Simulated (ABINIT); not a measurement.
## KI (Fm-3m): a self-consistent loop beyond G0W0, cycle by cycle

How far does self-consistency move the gap of KI (Fm-3m)?

Main program and level: ABINIT 10.8.3; PBE and many-body steps on it, plane waves.

Report form: the programs' logs are mostly left out.

### Step 1. The structure

Symmetry: Fm-3m, No. 225, cubic system. The conventional cell has a = 7.066 Å, b = 7.066 Å, c = 7.066 Å, α = 90.00°, β = 90.00°, γ = 90.00°. Nearest to K lie 6 I at 3.53 Å. Nearest to I lie 6 K at 3.53 Å. Farther neighbours and most contacts between anions are not listed.

As a file:

```cif
data_structure
_symmetry_space_group_name_H-M 'P 1'
_symmetry_Int_Tables_number 1
_cell_length_a 4.9961
_cell_length_b 4.9961
_cell_length_c 4.9961
_cell_angle_alpha 60.000
_cell_angle_beta 60.000
_cell_angle_gamma 60.000
_cell_volume 88.18
loop_
_atom_site_label
_atom_site_type_symbol
_atom_site_fract_x
_atom_site_fract_y
_atom_site_fract_z
_atom_site_occupancy
K1 K 0.00000 0.00000 0.00000 1
I2 I 0.50000 0.50000 0.50000 1
```

The cell and positions come from the Crystallography Open Database and are kept as given unless a step says otherwise. Spin-orbit coupling is left out unless a step names it.

### Step 2. Empty states on the mesh, 2×2×2 mesh, 48 bands

This step: ABINIT 10.8.3; DFT, PBE, plane waves, norm-conserving pseudopotentials.

The sums over transitions need many empty states on a uniform mesh; this step solves for them.

Input file run.abi:

```
acell 3*1.0 Angstrom
rprim 
  0.000000000000 3.532775000000 3.532775000000
  3.532775000000 0.000000000000 3.532775000000
  3.532775000000 3.532775000000 -0.000000000000
ntypat 2
znucl 19 53
natom 2
typat 1 2
xred 
  0.000000000000 0.000000000000 0.000000000000
  0.500000000000 0.500000000000 0.500000000000
pp_dirpath "pseudos"
pseudos "K.upf, I.upf"
ecut 33
ngkpt 2 2 2
nshiftk 1
shiftk 0 0 0
kptopt 1
chksymbreak 0
iscf -2
irdden 1
istwfk *1
nband 48
nbdbuf 4
tolwfr 1e-09
nstep 60
prtvol 0
indata_prefix "in"
outdata_prefix "out"
tmpdata_prefix "tmp"
```

Run with:

```bash
$ OMP_NUM_THREADS=1 mpirun -n 4 abinit run.abi > log
```

The job ended after 7.5 s (4 MPI ranks of Arm Neoverse V2, shared host; peak memory 0.29 GiB).

This step gave:

| Property | Result |
| --- | --- |
| gap | 3.962 eV |
| k of the valence top | 0, 0, 0 |
| k of the conduction bottom | 0, 0, 0 |
| least direct gap | 3.962 eV |
| k points computed | 3 |
| lowest point of the top converged band, above the valence top | 29.47 eV |

On this mesh the gap is 3.962 eV.

The density comes from a self-consistent run that is not shown.

### Step 3. Screening, 2×2×2 mesh, 44 bands, screening to 87.1 eV

The RPA dielectric matrix is built and inverted for each q.

This step: RPA screening on PBE, plane waves, norm-conserving pseudopotentials.

Changes to run.abi since step 2:

```diff
@@ -20,10 +20,11 @@
 chksymbreak 0
-iscf -2
-irdden 1
 istwfk *1
-nband 48
-nbdbuf 4
-tolwfr 1e-09
-nstep 60
-prtvol 0
+occopt 1
+irdwfk 1
+optdriver 3
+nband 44
+ecuteps 3.2
+inclvkb 2
+awtr 1
+symchi 1
 indata_prefix "in"
```

It took 2.6 s on 4 MPI ranks; peak memory 0.13 GiB.

Numbers from this step:

- ε∞ with local fields, on this mesh, along the program's q direction: 3.329
- the same without local fields: 4.040
- plasma frequency: 15.82 eV
- plane waves in the screening matrix: 169

Local fields lower ε∞ by 18 %. On a Γ-centred mesh this coarse the value itself is usually too large, while a short band sum pulls it down.

### Step 4. G0W0

The self-energy is evaluated for the states that the input lists, and the levels follow from it, in one-shot runs by the linearised quasiparticle equation.

This step: G0W0 on PBE, plane waves, norm-conserving pseudopotentials.

Changes to run.abi since step 3:

```diff
@@ -23,8 +23,15 @@
 irdwfk 1
-optdriver 3
+optdriver 4
 nband 44
+gwcalctyp 0
+ecutsigx 33
+symsigma 1
+nkptgw 1
+kptgw 
+  0.0000000000 0.0000000000 0.0000000000
+bdgw 
+  6 12
 ecuteps 3.2
-inclvkb 2
-awtr 1
-symchi 1
+irdscr 1
+ppmodel 1
 indata_prefix "in"
```

Elapsed: 2.6 s, on 4 MPI ranks; peak memory 0.17 GiB; 10 s of CPU time.

This step gave:

```
G0W0 gap on the points computed              : 5.517 eV
starting gap on the mesh                     : 3.962 eV
k of the valence top                         : 0, 0, 0
k of the conduction bottom                   : 0, 0, 0
Z at the valence top                         : 0.818
Z at the conduction bottom                   : 0.851
least direct G0W0 gap on the computed points : 5.517 eV
```

The gap on the mesh goes from 3.96 eV to 5.52 eV, a correction of +1.55 eV.

### Step 5. Self-consistent COHSEX, cycle 1

This step: self-consistent COHSEX on PBE, plane waves, norm-conserving pseudopotentials.

Changes to run.abi since step 4:

```diff
@@ -25,13 +25,16 @@
 nband 44
-gwcalctyp 0
+gwcalctyp 27
 ecutsigx 33
-symsigma 1
-nkptgw 1
+symsigma 0
+nkptgw 3
 kptgw 
   0.0000000000 0.0000000000 0.0000000000
+  0.5000000000 0.0000000000 0.0000000000
+  0.5000000000 0.5000000000 0.0000000000
 bdgw 
-  6 12
+  1 15
+  1 15
+  1 15
 ecuteps 3.2
 irdscr 1
-ppmodel 1
 indata_prefix "in"
```

The job ended after 4.4 s (4 MPI ranks; peak memory 0.96 GiB).

This step gave:

| Item | Value |
| --- | --- |
| quasiparticle gap on the points computed | 6.552 eV |
| gap of the density functional on the mesh | 3.962 eV |
| k of the valence top | 0, 0, 0 |
| k of the conduction bottom | 0, 0, 0 |
| Z at the valence top | 1 |
| Z at the conduction bottom | 1 |
| least direct quasiparticle gap on the computed points | 6.552 eV |

Against G0W0 in ABINIT (2×2×2 mesh, 44 bands, screening to 87.1 eV, Godby-Needs plasmon pole), the gap moves by +1.035 eV.

### Step 6. Screening, 2×2×2 mesh, 44 bands, screening to 87.1 eV

This step: RPA screening on PBE, plane waves, norm-conserving pseudopotentials.

Changes to run.abi since step 5:

```diff
@@ -23,18 +23,15 @@
 irdwfk 1
-optdriver 4
+optdriver 3
 nband 44
+ecuteps 3.2
+inclvkb 2
+awtr 1
+symchi 1
 gwcalctyp 27
-ecutsigx 33
-symsigma 0
-nkptgw 3
-kptgw 
-  0.0000000000 0.0000000000 0.0000000000
-  0.5000000000 0.0000000000 0.0000000000
-  0.5000000000 0.5000000000 0.0000000000
-bdgw 
-  1 15
-  1 15
-  1 15
-ecuteps 3.2
-irdscr 1
+nfreqre 1
+nfreqim 0
+mbpt_sciss 2.701 eV
+nqptdm 1
+qptdm 
+  0 0 0
 indata_prefix "in"
```

Wall time 2.5 s (4 MPI ranks); peak memory 0.13 GiB.

This step gave:

- ε∞ with local fields, on this mesh, along the program's q direction: 2.694
- the same without local fields: 3.144
- plasma frequency: 15.82 eV
- plane waves in the screening matrix: 169

This screening uses the functional's bands under a rigid shift, the mean opening of the cycle before.

### Step 7. Screening, 2×2×2 mesh, 44 bands, screening to 87.1 eV

This step: RPA screening on PBE from quasiparticle energies and orbitals, plane waves, norm-conserving pseudopotentials.

Changes to run.abi since step 6:

```diff
@@ -32,6 +32,7 @@
 nfreqim 0
-mbpt_sciss 2.701 eV
-nqptdm 1
+irdqps 1
+nqptdm 2
 qptdm 
-  0 0 0
+  0.5000000000 0.0000000000 0.0000000000
+  0.5000000000 0.5000000000 0.0000000000
 indata_prefix "in"
```

Input file mrgscr.stdin:

```
2
merged
q0_SCR
out_SCR
1
```

Run with:

```bash
$ OMP_NUM_THREADS=1 mpirun -n 4 abinit run.abi > log; mrgscr < mrgscr.stdin
```

Wall time 2.3 s (4 MPI ranks); peak memory 0.13 GiB; 8.7 s of CPU time.

Numbers from this step:

| Property | Result |
| --- | --- |
| plasma frequency | 15.82 eV |
| plane waves in the screening matrix | 169 |

This screening reads the quasiparticle levels of the cycle before.

### Step 8. Self-consistent COHSEX, cycle 2

The corrected levels of the last cycle go back in.

This step: self-consistent COHSEX on PBE, plane waves, norm-conserving pseudopotentials.

Changes to run.abi since step 7:

```diff
@@ -23,16 +23,19 @@
 irdwfk 1
-optdriver 3
+optdriver 4
 nband 44
-ecuteps 3.2
-inclvkb 2
-awtr 1
-symchi 1
 gwcalctyp 27
-nfreqre 1
-nfreqim 0
-irdqps 1
-nqptdm 2
-qptdm 
+ecutsigx 33
+symsigma 0
+nkptgw 3
+kptgw 
+  0.0000000000 0.0000000000 0.0000000000
   0.5000000000 0.0000000000 0.0000000000
   0.5000000000 0.5000000000 0.0000000000
+bdgw 
+  1 15
+  1 15
+  1 15
+ecuteps 3.2
+irdscr 1
+irdqps 1
 indata_prefix "in"
```

Run with:

```bash
$ OMP_NUM_THREADS=1 mpirun -n 4 abinit run.abi > log
```

It took 4.5 s on 4 MPI ranks; peak memory 0.96 GiB.

Numbers from this step:

| Property | Result |
| --- | --- |
| quasiparticle gap on the points computed | 6.968 eV |
| gap of the density functional on the mesh | 3.962 eV |
| k of the valence top | 0, 0, 0 |
| k of the conduction bottom | 0, 0, 0 |
| least direct quasiparticle gap on the computed points | 6.968 eV |

Against the cycle before, the gap moves by +0.416 eV.

### Step 9. Screening, 2×2×2 mesh, 44 bands, screening to 87.1 eV

This step: RPA screening on PBE, plane waves, norm-conserving pseudopotentials.

Changes to run.abi since step 8:

```diff
@@ -23,19 +23,15 @@
 irdwfk 1
-optdriver 4
+optdriver 3
 nband 44
+ecuteps 3.2
+inclvkb 2
+awtr 1
+symchi 1
 gwcalctyp 27
-ecutsigx 33
-symsigma 0
-nkptgw 3
-kptgw 
-  0.0000000000 0.0000000000 0.0000000000
-  0.5000000000 0.0000000000 0.0000000000
-  0.5000000000 0.5000000000 0.0000000000
-bdgw 
-  1 15
-  1 15
-  1 15
-ecuteps 3.2
-irdscr 1
-irdqps 1
+nfreqre 1
+nfreqim 0
+mbpt_sciss 3.107 eV
+nqptdm 1
+qptdm 
+  0 0 0
 indata_prefix "in"
```

Elapsed: 2.5 s, on 4 MPI ranks; peak memory 0.13 GiB; 9.4 s of CPU time.

This step gave:

```yaml
eps_infinity_with_local_fields_on_this_mesh_along_the_program_s_q_direction: 2.631
the_same_without_local_fields: 3.056
plasma_frequency: 15.82 eV
plane_waves_in_the_screening_matrix: 169
```

This screening uses the functional's bands under a rigid shift, the mean opening of the cycle before.

### Step 10. Screening, 2×2×2 mesh, 44 bands, screening to 87.1 eV

This step: RPA screening on PBE from quasiparticle energies and orbitals, plane waves, norm-conserving pseudopotentials.

Changes to run.abi since step 9:

```diff
@@ -32,6 +32,7 @@
 nfreqim 0
-mbpt_sciss 3.107 eV
-nqptdm 1
+irdqps 1
+nqptdm 2
 qptdm 
-  0 0 0
+  0.5000000000 0.0000000000 0.0000000000
+  0.5000000000 0.5000000000 0.0000000000
 indata_prefix "in"
```

mrgscr.stdin is that of step 7.

Run with:

```bash
$ OMP_NUM_THREADS=1 mpirun -n 4 abinit run.abi > log; mrgscr < mrgscr.stdin
```

Run time: 2.3 s. Hardware: 4 MPI ranks; peak memory 0.13 GiB; 8.7 s of CPU time.

Numbers from this step:

```
plasma frequency                    : 15.82 eV
plane waves in the screening matrix : 169
```

This screening reads the quasiparticle levels of the cycle before.

### Step 11. Self-consistent COHSEX, cycle 3

This step: self-consistent COHSEX on PBE, plane waves, norm-conserving pseudopotentials.

Changes to run.abi since step 10:

```diff
@@ -23,16 +23,19 @@
 irdwfk 1
-optdriver 3
+optdriver 4
 nband 44
-ecuteps 3.2
-inclvkb 2
-awtr 1
-symchi 1
 gwcalctyp 27
-nfreqre 1
-nfreqim 0
-irdqps 1
-nqptdm 2
-qptdm 
+ecutsigx 33
+symsigma 0
+nkptgw 3
+kptgw 
+  0.0000000000 0.0000000000 0.0000000000
   0.5000000000 0.0000000000 0.0000000000
   0.5000000000 0.5000000000 0.0000000000
+bdgw 
+  1 15
+  1 15
+  1 15
+ecuteps 3.2
+irdscr 1
+irdqps 1
 indata_prefix "in"
```

Run with:

```bash
$ OMP_NUM_THREADS=1 mpirun -n 4 abinit run.abi > log
```

The job ended after 4.5 s (4 MPI ranks; peak memory 0.96 GiB; 18 s of CPU time).

This step gave:

| Item | Value |
| --- | --- |
| quasiparticle gap on the points computed | 7.018 eV |
| gap of the density functional on the mesh | 3.962 eV |
| k of the valence top | 0, 0, 0 |
| k of the conduction bottom | 0, 0, 0 |
| least direct quasiparticle gap on the computed points | 7.018 eV |

Against the cycle before, the gap moves by +0.050 eV.

### Step 12. Screening, 2×2×2 mesh, 44 bands, screening to 87.1 eV

This step: RPA screening on PBE, plane waves, norm-conserving pseudopotentials.

Changes to run.abi since step 11:

```diff
@@ -23,19 +23,15 @@
 irdwfk 1
-optdriver 4
+optdriver 3
 nband 44
+ecuteps 3.2
+inclvkb 2
+awtr 1
+symchi 1
 gwcalctyp 27
-ecutsigx 33
-symsigma 0
-nkptgw 3
-kptgw 
-  0.0000000000 0.0000000000 0.0000000000
-  0.5000000000 0.0000000000 0.0000000000
-  0.5000000000 0.5000000000 0.0000000000
-bdgw 
-  1 15
-  1 15
-  1 15
-ecuteps 3.2
-irdscr 1
-irdqps 1
+nfreqre 1
+nfreqim 0
+mbpt_sciss 3.156 eV
+nqptdm 1
+qptdm 
+  0 0 0
 indata_prefix "in"
```

The job ended after 2.5 s (4 MPI ranks; peak memory 0.13 GiB; 9.4 s of CPU time).

Numbers from this step:

* ε∞ with local fields, on this mesh, along the program's q direction: 2.624
* the same without local fields: 3.046
* plasma frequency: 15.82 eV
* plane waves in the screening matrix: 169

This screening uses the functional's bands under a rigid shift, the mean opening of the cycle before.

### Step 13. Screening, 2×2×2 mesh, 44 bands, screening to 87.1 eV

This step: RPA screening on PBE from quasiparticle energies and orbitals, plane waves, norm-conserving pseudopotentials.

Changes to run.abi since step 12:

```diff
@@ -32,6 +32,7 @@
 nfreqim 0
-mbpt_sciss 3.156 eV
-nqptdm 1
+irdqps 1
+nqptdm 2
 qptdm 
-  0 0 0
+  0.5000000000 0.0000000000 0.0000000000
+  0.5000000000 0.5000000000 0.0000000000
 indata_prefix "in"
```

mrgscr.stdin is that of step 10.

Run with:

```bash
$ OMP_NUM_THREADS=1 mpirun -n 4 abinit run.abi > log; mrgscr < mrgscr.stdin
```

The job ended after 2.2 s (4 MPI ranks; peak memory 0.13 GiB).

Numbers from this step:

```yaml
plasma_frequency: 15.82 eV
plane_waves_in_the_screening_matrix: 169
```

This screening reads the quasiparticle levels of the cycle before.

### Step 14. Self-consistent COHSEX, cycle 4

This step: self-consistent COHSEX on PBE, plane waves, norm-conserving pseudopotentials.

Changes to run.abi since step 13:

```diff
@@ -23,16 +23,19 @@
 irdwfk 1
-optdriver 3
+optdriver 4
 nband 44
-ecuteps 3.2
-inclvkb 2
-awtr 1
-symchi 1
 gwcalctyp 27
-nfreqre 1
-nfreqim 0
-irdqps 1
-nqptdm 2
-qptdm 
+ecutsigx 33
+symsigma 0
+nkptgw 3
+kptgw 
+  0.0000000000 0.0000000000 0.0000000000
   0.5000000000 0.0000000000 0.0000000000
   0.5000000000 0.5000000000 0.0000000000
+bdgw 
+  1 15
+  1 15
+  1 15
+ecuteps 3.2
+irdscr 1
+irdqps 1
 indata_prefix "in"
```

Run with:

```bash
$ OMP_NUM_THREADS=1 mpirun -n 4 abinit run.abi > log
```

Elapsed: 4.5 s, on 4 MPI ranks; peak memory 0.96 GiB.

Numbers from this step:

```
quasiparticle gap on the points computed              : 7.025 eV
gap of the density functional on the mesh             : 3.962 eV
k of the valence top                                  : 0, 0, 0
k of the conduction bottom                            : 0, 0, 0
least direct quasiparticle gap on the computed points : 7.025 eV
```

Against the cycle before, the gap moves by +0.007 eV.

### Step 15. Side by side

Times are wall times on 4 MPI ranks of Arm Neoverse V2, shared host, good to a factor of about two. A run's time includes the screening step that it read.

```csv
run,mesh,bands,screening cutoff (eV),DFT gap (eV),gap on the mesh (eV),direct (eV),ε∞ used,time
G0W0,2×2×2,44,87.1,3.962,5.517,5.517,3.33,5.2 s
"self-consistent COHSEX, cycle 1",2×2×2,44,87.1,3.962,6.552,6.552,3.33,7.1 s
"self-consistent COHSEX, cycle 2",2×2×2,44,87.1,3.962,6.968,6.968,2.69,9.3 s
"self-consistent COHSEX, cycle 3",2×2×2,44,87.1,3.962,7.018,7.018,2.63,9.2 s
"self-consistent COHSEX, cycle 4",2×2×2,44,87.1,3.962,7.025,7.025,2.62,9.2 s
```

### Step 16. What came out

| Property | Result |
| --- | --- |
| G0W0 | 5.517 eV |
| self-consistent COHSEX, cycle 1 | 6.552 eV |
| self-consistent COHSEX, cycle 2 | 6.968 eV |
| self-consistent COHSEX, cycle 3 | 7.018 eV |
| self-consistent COHSEX, cycle 4 | 7.025 eV |
| known limits | not at the basis limit; no spin-orbit coupling; coarse k mesh |

What this shows: Only the bands that the input lists are updated; the others, empty or deep, keep the functional's energies or take a rigid shift. Self-consistent COHSEX ends at 7.03 eV, +1.51 eV from G0W0, after 4 cycles that took 32 s beside the first screening; the last moved the gap by 0.007 eV. Bands and cutoff are finite, so the gap is not at the basis limit. The miss can reach some tenths of an eV and take either sign; the mesh is an error of its own. In the G0W0 runs levels were corrected at 1 k point alone, so a gap called «on the mesh» is the least over those, and an edge elsewhere would be missed. The 2×2×2 mesh is coarse for this cell, which bears on the long-range parts of exchange and screening. In the updated screening the q = 0 part is built from Kohn-Sham bands under a rigid shift, the other q from the quasiparticle levels. The many-body steps are scalar-relativistic: spin-orbit coupling is not in them.

[Paths, hosts, dates, memory and timing lines, banners, echoed tables and standing remarks are left out of the program output.]

[Logs are printed without paths, hosts, clocks, repeated set-up lines and the standing remarks that a program may print on its own settings, such as how far it seeks lower states.]

[Runs of the session that timed out or met a known fault of the program may be left out.]

[Hosts, paths, dates, database ids (printed as entryN), source tags and the programs' standing remarks are cut or masked in the printed files.]

[G0W0 gaps are taken among the corrected bands and points alone; a level outside them can change the order at an edge.]

[Where the unnamed code stands beside ABINIT at settings called matched, ABINIT's density can come from a denser mesh and the files from another edition; pairs whose starting gaps differed by over 0.03 eV were left out, so agreement reads better than it is.]
